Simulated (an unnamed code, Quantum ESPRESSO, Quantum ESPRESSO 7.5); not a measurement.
## Work-function anisotropy of W

Which face of W holds its electrons most tightly, and does packing explain the order?

Main program and level: Quantum ESPRESSO 7.5; plane-wave DFT, PBE, GBRV ultrasoft pseudopotentials (geometry and cross-check by the unnamed code with PAW datasets; geometry under PBE).

Experimental background.

For W (clean single-crystal faces), “Anisotropic work function of elemental crystals” (2019, arxiv:1902.07811) quotes earlier work: work function of (110) (clean (110) face) 5.25 eV; work function of (100) (clean (100) face, which reconstructs) 4.65 eV; work function of (111) (clean (111) face) 4.47 eV.

## (1) Set-up

The cell holds 7 atoms: 7 W. Cell: a = 2.737 Å, b = 2.737 Å, c = 29.407 Å, α = 90.0°, β = 90.0°, γ = 70.5°. It derives from W. Vacuum lies along c.

Structure file:

```cif
data_structure
_symmetry_space_group_name_H-M 'P 1'
_symmetry_Int_Tables_number 1
_cell_length_a 2.7366
_cell_length_b 2.7366
_cell_length_c 29.4067
_cell_angle_alpha 90.000
_cell_angle_beta 90.000
_cell_angle_gamma 70.529
_cell_volume 207.64
loop_
_atom_site_label
_atom_site_type_symbol
_atom_site_fract_x
_atom_site_fract_y
_atom_site_fract_z
_atom_site_occupancy
W1 W 0.00000 0.00000 0.27205 1
W2 W 0.50000 0.50000 0.34803 1
W3 W 0.00000 0.00000 0.42402 1
W4 W 0.50000 0.50000 0.50000 1
W5 W 0.00000 0.00000 0.57598 1
W6 W 0.50000 0.50000 0.65197 1
W7 W 0.00000 0.00000 0.72795 1
```

## (2) Relaxation with the unnamed code of (110)

A relaxation in the unnamed code fixes the structure of this slab for the runs on it.

File input.yaml:

```yaml
crystal:
  lattice:
    - [2.2344574285, -1.58, 0.0]
    - [2.2344574285, 1.58, 0.0]
    - [0.0, 0.0, 29.4067445713]
  atoms:
    - { symbol: W, position: [0.0, 0.0, 0.2720464341] }
    - { symbol: W, position: [0.5, 0.5, 0.3480309561] }
    - { symbol: W, position: [0.0, 0.0, 0.424015478] }
    - { symbol: W, position: [0.5, 0.5, 0.5] }
    - { symbol: W, position: [0.0, 0.0, 0.575984522] }
    - { symbol: W, position: [0.5, 0.5, 0.6519690439] }
    - { symbol: W, position: [0.0, 0.0, 0.7279535659] }
kpoints:
  mp_grid: { grid: [12, 12, 1] }
hamiltonian:
  xc: pbe
scf:
  occupations: { method: fermi_dirac, width: 0.1 }
  convergence: { dr2_threshold: 1.0e-08 }
efield:
  axis: 3
  dipole_correction: true
  ramp_position: 0.97
  ramp_width: 0.04
relax:
  f_tol: 0.01
  constraints: [{ sites: [2, 3, 4] }]
output:
  write_potential: true
  write_density: true
  volumetric_format: npy
```

Command:

```console
dft run input.yaml --threads 4 --pin off --max-ram 8192MiB --backend cpu --events-out ev --progress --plain --runs-dir out
```

Numbers of over 12 decimals in the logs are rounded to 6 here.

What it wrote:

```text
Engine: dft, aarch64-unknown-linux-gnu
Pseudopotentials: kind: paw
Pseudopotential: W, paw, valence charge 14, recommended cutoff 420 eV (normal), W.paw
Functional definition: PBE
  parameter kappa = 0.804
  parameter beta = 0.066725
  exchange = pbe_x(kappa = kappa, mu = beta*pi^2/3)
  correlation = pbe_c(beta = beta)
Crystal: 7 atoms, lattice volume = 207.638 Å³
Basis set: ecut = 420 eV, 4137 PW (Γ), exchange–correlation on 40×40×400 points (8 copies of the dense FFT grid, shifted against one another)
Bands: 59, of which v1, the nominal top of the filled ones, is band 49 counted from 1 (48 counted from 0)
Symmetry: 4 space group operations
k-points: 43 of 144
Non-local potential: W, projectors of the file, l = 0: 3, l = 1: 2, l = 2: 2, l = 3: 1
PAW form: soft (Blöchl's): semilocal exchange-correlation on the pseudo side does not see the compensation charge
PAW one-centre angular grid: W, 590 points (default); XC on 64 Gauss nodes
Initial density: superposition of atomic densities (neutral atoms: chi_scale 0, normalization atom), corrected by the library's trained network
Initial wavefunctions: pseudopotential atomic-orbital guess
Functional: x = pbe(κ = 0.804, μ = 0.219515), c = pbe(β = 0.066725)
SCF iter   1: F=—  HF=-72690.982095 eV  |F-HF|=—  |Δ(HF+E_count)|=         —  Δρ=6.71e-3  dr2=7.03e-1  ethr=1.77e-3  p=0.001 e·Å  D=4.98e-4 V/Å  ΔV_dip=-0.01 eV  dr2_dipole=2.00e-3  V_vac-E_F(+/−)=4.95/4.96 eV  ⟨swp⟩=7.2  Hψ=24791  notcnv=0  defer=62
efield: sawtooth ramp at fractional position 0.9700 (set: `efield.ramp_position`, or a place that a band, a saddle search or an elastic batch's reference lends), width 0.0400; the density the first Hamiltonian is built on has a dipole p = 0.001 e·Å; the dipole correction subtracts the counter field D = 4.98e-4 V/Å, which shifts the + side's vacuum level by -0.01 eV against the − side's; the planar-averaged density in the ramp window peaks in size at 4.0e-5 e/Å³
automatic band count: the SCF goes on with 69 bands, as 59 were too few: the levels above may hold too much charge
preconditioner: auto → LDOS  [metal: Δε(μ)=0.007 eV  Ē_g=6.231 eV  σ=0.100 eV  W_gap=0.02  n_scr=22 (ndim 8)  ℏωp=16.7 eV  f_vac=0.415  D(μ)=3.73/eV (n_scr^D=16)  β→1.0]
SCF iter   2: F=—  HF=-72690.966658 eV  |F-HF|=—  |Δ(HF+E_count)|=   1.54e-2  Δρ=4.88e-3  dr2=3.75e-1  ethr=7.17e-4  p=-0.000 e·Å  D=-5.82e-6 V/Å  ΔV_dip=0.00 eV  dr2_dipole=6.97e-5  V_vac-E_F(+/−)=4.86/4.86 eV  ⟨swp⟩=2.1  Hψ=4251  notcnv=0  defer=128
SCF iter   3: F=—  HF=-72690.939887 eV  |F-HF|=—  |Δ(HF+E_count)|=   2.68e-2  Δρ=4.76e-4  dr2=1.99e-3  ethr=3.83e-4  p=0.000 e·Å  D=6.06e-5 V/Å  ΔV_dip=-0.00 eV  dr2_dipole=3.80e-7  V_vac-E_F(+/−)=4.88/4.88 eV  ⟨swp⟩=2.0  Hψ=3650  notcnv=0  defer=128
SCF iter   4: F=—  HF=-72690.938721 eV  |F-HF|=—  |Δ(HF+E_count)|=   1.17e-3  Δρ=1.72e-4  dr2=1.45e-4  ethr=2.04e-6  p=0.000 e·Å  D=3.62e-5 V/Å  ΔV_dip=-0.00 eV  dr2_dipole=9.13e-10  V_vac-E_F(+/−)=4.88/4.89 eV  ⟨swp⟩=3.0  Hψ=4631  notcnv=0  defer=128
SCF iter   5: F=—  HF=-72690.938724 eV  |F-HF|=—  |Δ(HF+E_count)|=   2.70e-6  Δρ=6.45e-5  dr2=1.05e-5  ethr=1.48e-7  p=0.000 e·Å  D=1.69e-5 V/Å  ΔV_dip=-0.00 eV  dr2_dipole=2.00e-8  V_vac-E_F(+/−)=4.88/4.88 eV  ⟨swp⟩=3.3  Hψ=4948  notcnv=0  defer=128
SCF iter   6: F=—  HF=-72690.938722 eV  |F-HF|=—  |Δ(HF+E_count)|=   1.52e-6  Δρ=1.82e-5  dr2=1.35e-6  ethr=1.07e-8  p=0.000 e·Å  D=1.74e-6 V/Å  ΔV_dip=-0.00 eV  dr2_dipole=1.42e-9  V_vac-E_F(+/−)=4.89/4.89 eV  ⟨swp⟩=2.8  Hψ=4416  notcnv=0  defer=128
SCF iter   7: F=—  HF=-72690.938636 eV  |F-HF|=—  |Δ(HF+E_count)|=   8.64e-5  Δρ=5.50e-6  dr2=6.22e-8  ethr=1.38e-9  p=0.000 e·Å  D=3.61e-7 V/Å  ΔV_dip=-0.00 eV  dr2_dipole=7.45e-11  V_vac-E_F(+/−)=4.89/4.89 eV  ⟨swp⟩=2.1  Hψ=3916  notcnv=0  defer=93
SCF iter   8: F=—  HF=-72690.938636 eV  |F-HF|=—  |Δ(HF+E_count)|=   1.24e-7  Δρ=1.89e-6  dr2=1.44e-8  ethr=1.02e-11  p=0.000 e·Å  D=8.44e-7 V/Å  ΔV_dip=-0.00 eV  dr2_dipole=1.02e-11  V_vac-E_F(+/−)=4.89/4.89 eV  ⟨swp⟩=12.3  Hψ=21425  notcnv=0
SCF iter   9: F=-72690.938636 eV  HF=-72690.938636 eV  |F-HF|=2.47e-10  |Δ(HF+E_count)|=  8.73e-11  Δρ=5.33e-7  dr2=1.21e-9  ethr=1.02e-11  p=0.000 e·Å  D=6.70e-7 V/Å  ΔV_dip=-0.00 eV  dr2_dipole=2.57e-14  V_vac-E_F(+/−)=4.89/4.89 eV  ⟨swp⟩=10.5  Hψ=18086  notcnv=0
SCF 1 converged in 9 iterations: F = -72690.938636 eV  dr2 = 1.21e-9
  greatest PAW one-centre occupation: 1.000 electrons in one spin orbital (limit 2), on the W atom at site 0 (counted from 0), in its partial waves of l = 0
relax step   1: F+E_penalty+E_count = -72690.93863586 eV  Δ(F+E_penalty+E_count) = +0.000e0 eV  max|allowed force component| = 6.513e-1 eV/Å  Δτ_max = 0.0000 Å  (9 SCF iters, accepted)
Bands: 69, of which v1, the nominal top of the filled ones, is band 49 counted from 1 (48 counted from 0)
Initial density: handed on by an earlier stage of this run
Initial wavefunctions: those handed on with the density
iter 1 solved again at ethr=9.46e-4 eV; its pass at ethr=3.10e-3 eV (dr2=9.27e-1 eV) is discarded
SCF iter   1: F=—  HF=-72690.929690 eV  |F-HF|=—  |Δ(HF+E_count)|=         —  Δρ=9.67e-3  dr2=9.18e-1  ethr=9.46e-4  p=0.000 e·Å  D=8.33e-7 V/Å  ΔV_dip=-0.00 eV  dr2_dipole=3.35e-10  V_vac-E_F(+/−)=4.93/4.93 eV  ⟨swp⟩=1.4  Hψ=10305  notcnv=0  defer=131
efield: sawtooth ramp at fractional position 0.9700 (set: `efield.ramp_position`, or a place that a band, a saddle search or an elastic batch's reference lends), width 0.0400; the density the first Hamiltonian is built on has a dipole p = 0.000 e·Å; the dipole correction subtracts the counter field D = 8.33e-7 V/Å, which shifts the + side's vacuum level by -0.00 eV against the − side's; the planar-averaged density in the ramp window peaks in size at 6.3e-6 e/Å³
preconditioner: auto → LDOS  [metal: Δε(μ)=0.026 eV  Ē_g=6.270 eV  σ=0.100 eV  W_gap=0.06  n_scr=22 (ndim 8)  ℏωp=16.7 eV  f_vac=0.415  D(μ)=4.01/eV (n_scr^D=16)  β→1.0]
SCF iter   2: F=—  HF=-72690.920590 eV  |F-HF|=—  |Δ(HF+E_count)|=   9.10e-3  Δρ=6.84e-3  dr2=4.31e-1  ethr=9.37e-4  p=0.000 e·Å  D=2.26e-5 V/Å  ΔV_dip=-0.00 eV  dr2_dipole=6.82e-9  V_vac-E_F(+/−)=4.70/4.70 eV  ⟨swp⟩=3.0  Hψ=4857  notcnv=0  defer=131
SCF iter   3: F=—  HF=-72690.856219 eV  |F-HF|=—  |Δ(HF+E_count)|=   6.44e-2  Δρ=1.44e-3  dr2=1.50e-2  ethr=4.40e-4  p=0.000 e·Å  D=1.71e-5 V/Å  ΔV_dip=-0.00 eV  dr2_dipole=1.13e-9  V_vac-E_F(+/−)=4.77/4.77 eV  ⟨swp⟩=2.2  Hψ=4907  notcnv=0  defer=134
[...]
SCF iter   6: F=—  HF=-72690.963738 eV  |F-HF|=—  |Δ(HF+E_count)|=   9.35e-6  Δρ=2.33e-5  dr2=5.85e-6  ethr=2.43e-8  p=0.000 e·Å  D=4.45e-7 V/Å  ΔV_dip=-0.00 eV  dr2_dipole=3.17e-11  V_vac-E_F(+/−)=4.81/4.81 eV  ⟨swp⟩=2.1  Hψ=3730  notcnv=0  defer=140
SCF iter   7: F=—  HF=-72690.963659 eV  |F-HF|=—  |Δ(HF+E_count)|=   7.89e-5  Δρ=7.69e-6  dr2=3.55e-7  ethr=5.97e-9  p=0.000 e·Å  D=4.04e-7 V/Å  ΔV_dip=-0.00 eV  dr2_dipole=4.86e-12  V_vac-E_F(+/−)=4.82/4.82 eV  ⟨swp⟩=2.1  Hψ=3800  notcnv=0  defer=140
SCF iter   8: F=—  HF=-72690.963659 eV  |F-HF|=—  |Δ(HF+E_count)|=   5.62e-8  Δρ=2.38e-6  dr2=3.04e-8  ethr=3.63e-10  p=0.000 e·Å  D=6.45e-7 V/Å  ΔV_dip=-0.00 eV  dr2_dipole=2.03e-12  V_vac-E_F(+/−)=4.82/4.82 eV  ⟨swp⟩=3.4  Hψ=5195  notcnv=0  defer=140
SCF iter   9: F=-72690.963659 eV  HF=-72690.963659 eV  |F-HF|=0.00e0  |Δ(HF+E_count)|=   5.46e-9  Δρ=7.70e-7  dr2=2.94e-9  ethr=1.02e-11  p=0.000 e·Å  D=6.63e-7 V/Å  ΔV_dip=-0.00 eV  dr2_dipole=8.60e-13  V_vac-E_F(+/−)=4.82/4.82 eV  ⟨swp⟩=11.0  Hψ=19211  notcnv=0
SCF 3 converged in 9 iterations: F = -72690.963659 eV  dr2 = 2.94e-9
relax step   3: F+E_penalty+E_count = -72690.96365928 eV  Δ(F+E_penalty+E_count) = -2.502e-2 eV  max|allowed force component| = 8.870e-2 eV/Å  Δτ_max = 0.0344 Å  (9 SCF iters, accepted)
SCF iter   1: F=—  HF=-72690.965265 eV  |F-HF|=—  |Δ(HF+E_count)|=         —  Δρ=1.02e-3  dr2=1.03e-2  ethr=1.57e-4  p=0.000 e·Å  D=6.61e-7 V/Å  ΔV_dip=-0.00 eV  dr2_dipole=1.13e-11  V_vac-E_F(+/−)=4.82/4.82 eV  ⟨swp⟩=2.2  Hψ=4739  notcnv=0  defer=145
efield: sawtooth ramp at fractional position 0.9700 (set: `efield.ramp_position`, or a place that a band, a saddle search or an elastic batch's reference lends), width 0.0400; the density the first Hamiltonian is built on has a dipole p = 0.000 e·Å; the dipole correction subtracts the counter field D = 6.61e-7 V/Å, which shifts the + side's vacuum level by -0.00 eV against the − side's; the planar-averaged density in the ramp window peaks in size at 2.6e-6 e/Å³
preconditioner: auto → LDOS  [metal: Δε(μ)=0.027 eV  Ē_g=6.229 eV  σ=0.100 eV  W_gap=0.07  n_scr=22 (ndim 8)  ℏωp=16.7 eV  f_vac=0.415  D(μ)=3.77/eV (n_scr^D=16)  β→1.0]
SCF iter   2: F=—  HF=-72690.964915 eV  |F-HF|=—  |Δ(HF+E_count)|=   3.51e-4  Δρ=5.36e-4  dr2=3.22e-3  ethr=1.06e-5  p=0.000 e·Å  D=1.22e-6 V/Å  ΔV_dip=-0.00 eV  dr2_dipole=1.11e-9  V_vac-E_F(+/−)=4.84/4.84 eV  ⟨swp⟩=2.1  Hψ=4416  notcnv=0  defer=136
SCF iter   3: F=—  HF=-72690.964618 eV  |F-HF|=—  |Δ(HF+E_count)|=   2.97e-4  Δρ=1.64e-4  dr2=2.45e-4  ethr=3.29e-6  p=0.000 e·Å  D=9.94e-7 V/Å  ΔV_dip=-0.00 eV  dr2_dipole=1.33e-10  V_vac-E_F(+/−)=4.83/4.83 eV  ⟨swp⟩=2.1  Hψ=3750  notcnv=0  defer=136
SCF iter   4: F=—  HF=-72690.964584 eV  |F-HF|=—  |Δ(HF+E_count)|=   3.42e-5  Δρ=4.61e-5  dr2=1.49e-5  ethr=2.50e-7  p=0.000 e·Å  D=8.80e-7 V/Å  ΔV_dip=-0.00 eV  dr2_dipole=3.27e-11  V_vac-E_F(+/−)=4.83/4.83 eV  ⟨swp⟩=3.0  Hψ=4782  notcnv=0  defer=136
SCF iter   5: F=—  HF=-72690.964554 eV  |F-HF|=—  |Δ(HF+E_count)|=   2.95e-5  Δρ=1.73e-5  dr2=5.32e-7  ethr=1.52e-8  p=0.000 e·Å  D=7.89e-7 V/Å  ΔV_dip=-0.00 eV  dr2_dipole=5.66e-12  V_vac-E_F(+/−)=4.83/4.83 eV  ⟨swp⟩=3.1  Hψ=4701  notcnv=0  defer=136
SCF iter   6: F=—  HF=-72690.964473 eV  |F-HF|=—  |Δ(HF+E_count)|=   8.09e-5  Δρ=5.35e-6  dr2=1.17e-7  ethr=5.42e-10  p=0.000 e·Å  D=6.69e-7 V/Å  ΔV_dip=-0.00 eV  dr2_dipole=2.97e-12  V_vac-E_F(+/−)=4.83/4.83 eV  ⟨swp⟩=2.9  Hψ=5180  notcnv=0  defer=136
SCF iter   7: F=—  HF=-72690.964474 eV  |F-HF|=—  |Δ(HF+E_count)|=   4.10e-8  Δρ=1.46e-6  dr2=1.10e-8  ethr=1.20e-10  p=0.000 e·Å  D=6.49e-7 V/Å  ΔV_dip=-0.00 eV  dr2_dipole=4.54e-13  V_vac-E_F(+/−)=4.83/4.83 eV  ⟨swp⟩=2.2  Hψ=4024  notcnv=0  defer=136
SCF iter   8: F=-72690.964474 eV  HF=-72690.964474 eV  |F-HF|=2.33e-10  |Δ(HF+E_count)|=   1.71e-8  Δρ=3.36e-7  dr2=6.28e-10  ethr=1.02e-11  p=0.000 e·Å  D=6.55e-7 V/Å  ΔV_dip=-0.00 eV  dr2_dipole=1.77e-12  V_vac-E_F(+/−)=4.83/4.83 eV  ⟨swp⟩=10.9  Hψ=18472  notcnv=0
SCF 4 converged in 8 iterations: F = -72690.964474 eV  dr2 = 6.28e-10
relax step   4: F+E_penalty+E_count = -72690.96447355 eV  Δ(F+E_penalty+E_count) = -8.143e-4 eV  max|allowed force component| = 9.317e-3 eV/Å  Δτ_max = 0.0137 Å  (8 SCF iters, accepted)
NSCF: frozen V_eff on 43 k-points
the band table was solved once a step of the walk had ended and its energy, with any forces and stress, was formed, with the checks that follow a solve (15385 applications of the Hamiltonian). They found nothing against the state; the energy, forces and stress were not computed again (output.eigenvalues in the input reference)
WARN: The output density's exchange-correlation potential varies sharply where the density is thin. Do not read a vacuum level from v_tot or v_xc, or from such a field of the output density. On a cell that repeats whose density bears no net charge and no dipole along the vacuum's axis use v_es (v_loc + v_h of the components); under efield.dipole_correction with no amplitude use v_es + v_field, which holds any externa [...]
SCF converged after 8 iterations
Free energy (F): -72690.964474 eV
Harris-Foulkes:  -72690.964474 eV  (|F-HF|=2.33e-10)
Internal energy: -72690.835803 eV  (E = F + TS)
E sigma→0 (E₀):  -72690.900138 eV
Entropy (-TS):   -0.128670 eV (-18.381 meV/atom)
Fermi energy:    9.898078 eV
Dipole field:    D = 0.000002 V/Å  (p = 0.000003 e·Å, saw-weighted, corrected)
Work function:   Φ+ = 4.8321 eV   Φ− = 4.8321 eV
Levels:          The Fermi level and band energies are counted from a zero that moves with the ramp; work functions are not
--- Per-component energies (eV) ---
  E_band       = -1805.361729
  E_kinetic    = 3144.698124
  E_local      = -137575.671924  (includes V_loc(G=0)·N_el)
  E_nonlocal   = 5.828000
  E_hartree    = 67580.697758
  E_xc         = -1865.097982
  E_vxc        = -1666.932810  (∫ρ·V_xc dr)
  E_paw        = -59937.452018  (= ΣΔE_a)
  E_vpaw       = -874.670882  (= ΣTr[D̂ρ^β])
  E_aug_tail   = -0.000405  (compensation charges beyond the density's cutoff)
  E_efield     = 0.000000  (sawtooth field / dipole correction)
  E_vefield    = -0.000069  (∫n·V_field dr)
  E_ewald      = 55956.162643
  E_smearing   = -0.128670  (= −TS)
  E_closure    = -0.000000  (closes the sum)
  Σ components = -72690.964474   (vs F -72690.964474, Δ=0.00e0)
--- Forces (eV/Å), atoms counted from 1 ---
  atom   1  W     -0.00000000    -0.00000000     0.00931701
  atom   2  W     -0.00000000     0.00000000     0.00821669
  atom   3  W      0.00000000    -0.00000000    -0.30119267
  atom   4  W     -0.00000000     0.00000000     0.00000034
  atom   5  W     -0.00000000     0.00000000     0.30119231
  atom   6  W      0.00000000     0.00000000    -0.00821734
  atom   7  W      0.00000000     0.00000000    -0.00931692
  max |Σ_I F_I| component: 5.74e-7 eV/Å
--- Band table (eV; the first three rows and the last of 43) ---
  k-point 0: bands = [... 45 lower, 8.6422, 8.6855, 8.9157, 9.0882, 9.4763, 10.0363, 10.3424, 10.5201, ... 16 higher]
  k-point 1: bands = [... 45 lower, 8.5193, 8.7568, 8.8742, 9.1201, 9.5995, 9.8062, 10.0367, 10.6187, ... 16 higher]
  k-point 2: bands = [... 45 lower, 8.2290, 8.3586, 8.9106, 9.0813, 9.6105, 9.7422, 10.3303, 11.1684, ... 16 higher]
  k-point 42: bands = [... 45 lower, 10.2048, 10.3387, 11.0767, 11.0949, 11.1864, 11.2278, 11.5979, 11.7832, ... 16 higher]
--- Relaxed structure (4 steps of the walk, 3 accepted, 0 SCFs on fresh bases) ---
  F+E_penalty+E_count = -72690.96447355 eV   max|allowed force component| = 9.317e-3 eV/Å
  atoms:
    - { symbol: W, position: [0, 0, 0.272187] }
    - { symbol: W, position: [0.5, 0.5, 0.346746] }
    - { symbol: W, position: [0.0, 0.0, 0.424015] }
    - { symbol: W, position: [0.5, 0.5, 0.500000] }
    - { symbol: W, position: [0.0, 0.0, 0.575984522] }
    - { symbol: W, position: [0.5, 0.5, 0.653254] }
    - { symbol: W, position: [0, 0, 0.727813] }
```

It took 53 s on 4 threads of Arm Neoverse V2, shared host; peak memory 0.85 GiB; 3.5 min of CPU time.

Relaxation path:

| step | energy less that of the first step (eV) | largest force component (eV/Å) |
| --- | --- | --- |
| 1 | 0.0000 | 0.6513 |
| 2 | 0.0867 | 1.3586 |
| 3 | -0.0250 | 0.0887 |
| 4 | -0.0258 | 0.0093 |

Relaxation step 2 was tried and not accepted.

The atoms that moved most (Å):

```
atom     dx     dy      dz  length
  W6  0.000  0.000   0.038   0.038
  W2  0.000  0.000  -0.038   0.038
```

The relaxation lowers the energy by 4 meV an atom. Held were the atoms numbered 3, 4 and 5; the forces quoted are those on the free ones.

This step gave:

```
free energy                     : -72690.9645 eV
energy at zero smearing         : -72690.9001 eV
smearing term TS                : 0.1287 eV
Fermi energy                    : 9.898 eV
symmetry operations             : 4
work function of the upper face : 4.832 eV
work function of the lower face : 4.832 eV
dipole along the normal         : 2.76e-6 e·Å
```

[end of part 1 of 7]

[Logs are printed without paths, hosts, clocks, repeated set-up lines and the standing remarks that a program may print on its own settings, such as how far it seeks lower states.]

[Hosts, paths, dates, database ids (printed as entryN), source tags and the programs' standing remarks are cut or masked in the printed files.]

[Maps of the electrostatic potential energy from the unnamed code leave out the sawtooth potential of an applied field or a dipole correction, so their vacuum need not be flat; planar profiles and work functions include it.]
